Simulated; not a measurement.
# Cost against accuracy in the optics of CdH2S2 (model structure), part 2 of 2

Settings are changed, step by step, from a base run on CdH2S2 (model structure). The structure is a model built here, which may or may not match a known phase.

DFT, PBE, plane-wave PAW, default files, scalar-relativistic, independent-particle optical response without local fields.

So far. Step 4 (Spin-orbit coupling): The static polarisability hardly moves (1.934 to 1.936 Å), the least direct gap goes from 2.56 to 2.55 eV, the onset stays at 2.64 eV and the strongest peak stays at 5.25 eV, at 7.2 times the base run's time. Step 5 (Functional r2SCAN): The static polarisability goes from 1.93 to 1.65 Å, the least direct gap goes from 2.56 to 3.20 eV, the onset goes from 2.64 to 3.27 eV and the strongest peak goes from 5.25 to 5.75 eV, at 2.0 times the base run's time.

### Step 7. Coarser mesh, 6×6×1

A change of the response mesh tests the sum over the zone.

input.yaml reads:

```yaml
crystal:
  lattice:
    - [4.2121167649, 0.0, 0.0]
    - [-2.1060583825, 3.6478001221, 0.0]
    - [0.0, 0.0, 20.21]
  atoms:
    - { symbol: Cd, position: [0.3333333333, 0.6666666667, 0.5] }
    - { symbol: S, position: [0.0, 0.0, 0.5620511503] }
    - { symbol: S, position: [0.6666666667, 0.3333333333, 0.4379488497] }
    - { symbol: H, position: [0.0, 0.0, 0.6290105767] }
    - { symbol: H, position: [0.6666666667, 0.3333333333, 0.3709894233] }
kpoints:
  mp_grid: { grid: [7, 7, 1] }
scf:
  occupations: { method: fixed }
hamiltonian:
  xc: pbe
  pseudopotentials: { kind: paw }
output:
  optics:
    e_range: [0, 12]
    de: 0.05
    sigma: 0.05
    nscf_kmesh: { grid: [6, 6, 1] }
    bands: { spectra_wanted_up_to: 12 }
```

Run with:

```bash
$ dft run input.yaml --threads 4 --pin off --max-ram 8192MiB --backend cpu --events-out ev --progress --plain --runs-dir out
```

Numbers of over 12 decimals in the logs are rounded to 6 here.

Output:

```text
[...]
Crystal: 5 atoms, lattice volume = 310.526 Å³
Basis set: ecut = 420 eV, 6013 PW (Γ)
Bands: 22, of which v1, the nominal top of the filled ones, is band 17 counted from 1 (16 counted from 0)
[...]
k-points: 8 of 49
[...]
SCF 1 converged in 10 iterations: F = -10091.614580 eV  dr2 = 1.38e-12
[...]
SCF converged after 10 iterations
Free energy (F): -10091.614580 eV
[...]
Fermi energy:    -2.270535 eV
[...]
(head of the table of spectra)
# eps_inf(xx yy zz) = 2.202788 2.202788 1.997184
# eps_inf_bands = all
# eps_inf_summed_bands(xx yy zz) = 2.164072 2.164072 1.962876
# eps_inf_completed(xx yy zz) = 2.202788 2.202788 1.997184
# k_sum = mesh_cells
# eps2_relative_error = 0.0017
# eps_inf_relative_error = 0.0042
# f_sum_n_eff(xx yy zz) = 15.126862 15.126862 15.938007 of n_electrons = 34.000000
# f_sum_n_eff_momentum_only(xx yy zz) = 16.372983 16.372983 17.579664
# n_bands = 58
# n_bands_set_by = photon_energy
# valid_up_to_ev = 16.478842
# evaluated_top_ev = 119.200000
# all_electron_strengths = true
# band_completion = completed
# lanczos_steps = 8
# wanted_up_to_ev = 12.000000
# change_inside_cells = 0.0004 (estimated)
```

Elapsed: 8 s, on 4 threads of Intel Xeon Platinum 8488C (Sapphire Rapids), shared host; peak memory 1 GiB; 28 s of CPU time.

Read-outs, printed or worked out from the files:

* static polarisability along x: 1.934 Å
* onset (0.5 % absorbance, or the direct gap if higher): 2.641 eV
* strongest absorbance peak: 5.249 eV
* peak absorbance: 20.39 %
* least direct gap on the mesh: 2.556 eV
* bands summed: 58
* spectra valid up to: 16.48 eV
* program's estimate of the k-sum error in Im epsilon: 0.17 %
* electrons in the f-sum: 15.13

The absorbance of the free sheet has structure finer than the step of the table below, so its rows give means over 0.25 eV, whole bins alone (the curve runs from 0 to 12 eV). Peaks (eV: height): base run 5.250: 20.4, 6.450: 11.2, 7.000: 11.9, 9.550: 9.54, 11.800: 8.97; coarser mesh, 6×6×1 5.250: 20.4, 6.450: 11.2, 7.000: 11.9, 9.550: 9.50, 11.800: 8.95.

The runs together. Table of absorbance of the free sheet by photon energy; means over each step:

```
photon energy (eV)  base run (%)  coarser mesh, 6×6×1 (%)
              2.25             0                        0
              2.50        0.0978                   0.0994
              2.75         0.822                    0.821
              3.00          2.49                     2.48
              3.25          2.51                     2.51
              3.50          2.36                     2.36
              3.75          2.09                     2.09
              4.00          4.11                     4.11
              4.25          5.85                     5.85
              4.50          8.28                     8.28
              4.75          7.44                     7.45
              5.00          8.85                     8.85
              5.25          15.3                     15.3
              5.50          9.63                     9.62
              5.75          7.10                     7.11
              6.00          5.43                     5.43
              6.25          5.17                     5.18
              6.50          9.10                     9.09
              6.75          9.16                     9.17
              7.00          10.8                     10.8
              7.25          8.00                     8.00
              7.50          8.00                     8.01
              7.75          7.38                     7.38
              8.00          8.56                     8.57
              8.25          8.52                     8.51
              8.50          8.29                     8.29
              8.75          7.46                     7.46
              9.00          8.60                     8.59
              9.25          6.70                     6.70
              9.50          7.62                     7.61
              9.75          5.65                     5.66
             10.00          6.52                     6.52
             10.25          6.23                     6.24
             10.50          6.09                     6.08
             10.75          4.49                     4.49
             11.00          4.42                     4.44
             11.25          5.79                     5.78
             11.50          7.39                     7.39
             11.75          7.93                     7.92
```

The static polarisability stays at 1.93 Å, the least direct gap stays at 2.56 eV, the onset stays at 2.64 eV and the strongest peak stays at 5.25 eV, in 41 % of the base run's time.

### Step 8. Settings drawn wide

A setting or two is moved away from the usual value to see whether the spectrum cares.

input.yaml, as its differences from that of step 7:

```diff
@@ -11,2 +11,3 @@
     - { symbol: H, position: [0.6666666667, 0.3333333333, 0.3709894233] }
+  symmetry: { detect: false }
 kpoints:
@@ -17,3 +18,3 @@
   xc: pbe
-  pseudopotentials: { kind: paw }
+  pseudopotentials: { kind: paw, source: dft }
 output:
@@ -23,3 +24,3 @@
     sigma: 0.05
-    nscf_kmesh: { grid: [6, 6, 1] }
+    nscf_kmesh: { grid: [12, 12, 1] }
     bands: { spectra_wanted_up_to: 12 }
```

Output:

```text
[...]
Crystal: 5 atoms, lattice volume = 310.526 Å³
Basis set: ecut = 800 eV, 16017 PW (Γ)
Bands: 22, of which v1, the nominal top of the filled ones, is band 17 counted from 1 (16 counted from 0)
[...]
k-points: 25 of 49 (time reversal used)
[...]
SCF 1 converged in 13 iterations: F = -10092.989256 eV  dr2 = 5.28e-13
[...]
SCF converged after 13 iterations
Free energy (F): -10092.989256 eV
[...]
Fermi energy:    -2.273302 eV
[...]
(head of the table of spectra)
# eps_inf(xx yy zz) = 2.202103 2.202101 1.996830
# eps_inf_bands = all
# eps_inf_summed_bands(xx yy zz) = 2.164170 2.164170 1.962959
# eps_inf_completed(xx yy zz) = 2.202103 2.202101 1.996830
# k_sum = mesh_cells
# eps2_relative_error = 0.0010
# eps_inf_relative_error = 0.0040
# f_sum_n_eff(xx yy zz) = 15.165164 15.165162 15.966165 of n_electrons = 34.000000
# f_sum_n_eff_momentum_only(xx yy zz) = 16.289796 16.289796 17.252385
# n_bands = 59
# n_bands_set_by = photon_energy
# valid_up_to_ev = 16.805353
# evaluated_top_ev = 119.350000
# all_electron_strengths = true
# band_completion = completed
# lanczos_steps = 12
# wanted_up_to_ev = 12.000000
# change_inside_cells = 0.0002 (estimated)
```

The job ended after 2.9 min (4 threads; peak memory 3.8 GiB; 11 min of CPU time).

This step gave:

* static polarisability along x: 1.933 Å
* peak absorbance: 20.38 %
* bands summed: 59
* spectra valid up to: 16.81 eV
* program's estimate of the k-sum error in Im epsilon: 0.1 %
* electrons in the f-sum: 15.17

The absorbance of the free sheet has structure finer than the step of the table below, so its rows give means over 0.25 eV, whole bins alone (the curve runs from 0 to 12 eV). Peaks (eV: height): base run 5.250: 20.4, 6.450: 11.2, 7.000: 11.9, 9.550: 9.54, 11.800: 8.97; settings drawn wide 5.250: 20.4, 6.450: 11.2, 7.000: 12.0, 9.550: 9.54, 11.800: 8.91.

The runs together. Absorbance of the free sheet against photon energy; means over each step:

```
photon energy (eV)  base run (%)  settings drawn wide (%)
              2.25             0                        0
              2.50        0.0978                   0.0983
              2.75         0.822                    0.823
              3.00          2.49                     2.49
              3.25          2.51                     2.51
              3.50          2.36                     2.36
              3.75          2.09                     2.09
              4.00          4.11                     4.10
              4.25          5.85                     5.84
              4.50          8.28                     8.28
              4.75          7.44                     7.43
              5.00          8.85                     8.84
              5.25          15.3                     15.3
              5.50          9.63                     9.64
              5.75          7.10                     7.09
              6.00          5.43                     5.43
              6.25          5.17                     5.15
              6.50          9.10                     9.12
              6.75          9.16                     9.12
              7.00          10.8                     10.8
              7.25          8.00                     8.01
              7.50          8.00                     8.03
              7.75          7.38                     7.39
              8.00          8.56                     8.55
              8.25          8.52                     8.53
              8.50          8.29                     8.30
              8.75          7.46                     7.46
              9.00          8.60                     8.59
              9.25          6.70                     6.72
              9.50          7.62                     7.61
              9.75          5.65                     5.66
             10.00          6.52                     6.51
             10.25          6.23                     6.24
             10.50          6.09                     6.08
             10.75          4.49                     4.50
             11.00          4.42                     4.43
             11.25          5.79                     5.77
             11.50          7.39                     7.42
             11.75          7.93                     7.87
```

The static polarisability stays at 1.93 Å, the least direct gap stays at 2.56 eV, the onset stays at 2.64 eV and the strongest peak stays at 5.25 eV, at 8.9 times the base run's time.

### Step 9. Runs side by side

Missteps, static runs and runs along another axis are left out of this table.

Times are for 4 threads of Intel Xeon Platinum 8488C (Sapphire Rapids), shared host. The runs compared:

```
no.                  run  static polarisability along x (Å)  least direct gap on the mesh (eV)  onset (0.5 % absorbance, or the direct gap if higher) (eV)  strongest absorbance peak (eV)     time  memory (GiB)
  1             spectrum                              1.934                              2.556                                                       2.641                           5.249     20 s           1.3
  2  spin-orbit coupling                              1.936                              2.548                                                       2.638                           5.248  2.3 min           2.3
  3    functional r2SCAN                              1.653                              3.196                                                       3.270                           5.753     39 s           1.6
  4  coarser mesh, 6×6×1                              1.934                              2.556                                                       2.641                           5.249      8 s           1.0
  5  settings drawn wide                              1.933                              2.556                                                       2.641                           5.249  2.9 min           3.8
```

### Step 10. What came out

```json
{
 "static polarisability along x": "1.93 Å",
 "onset (0.5 % absorbance, or the direct gap if higher)": "2.64 eV",
 "strongest absorbance peak": "5.25 eV",
 "peak absorbance": "20.4 %"
}
```

The static polarisability, missteps apart, moves most in “functional r2SCAN” (-15 %). It changes by under 1 % in “spin-orbit coupling”, “settings drawn wide” and “coarser mesh, 6×6×1”. In the base run the highest peak of the absorbance is 20.4 % of normally incident light, at 5.25 eV (E ∥ x, up to 12 eV). Across the runs of step 9 the static polarisability along x runs from 1.65 Å (functional r2SCAN) to 1.94 Å (spin-orbit coupling), while the wall time spans a factor of 22. Excitons and phonon-assisted transitions are missing, and so are local fields; PBE gaps are as a rule too small, which pulls the onset down and the polarisability up. In the base run ε includes the program's bounded estimate of what the bands above those summed add. In the base run the cell is 20.2 Å high, and the in-plane polarisability is (ε − 1) times that height over 4π; a run in another cell uses its own height.

[Logs are printed without paths, hosts, clocks, repeated set-up lines and the standing remarks that a program may print on its own settings, such as how far it seeks lower states.]

[Hosts, paths, dates, database ids (printed as entryN), source tags and the programs' standing remarks are cut or masked in the printed files.]
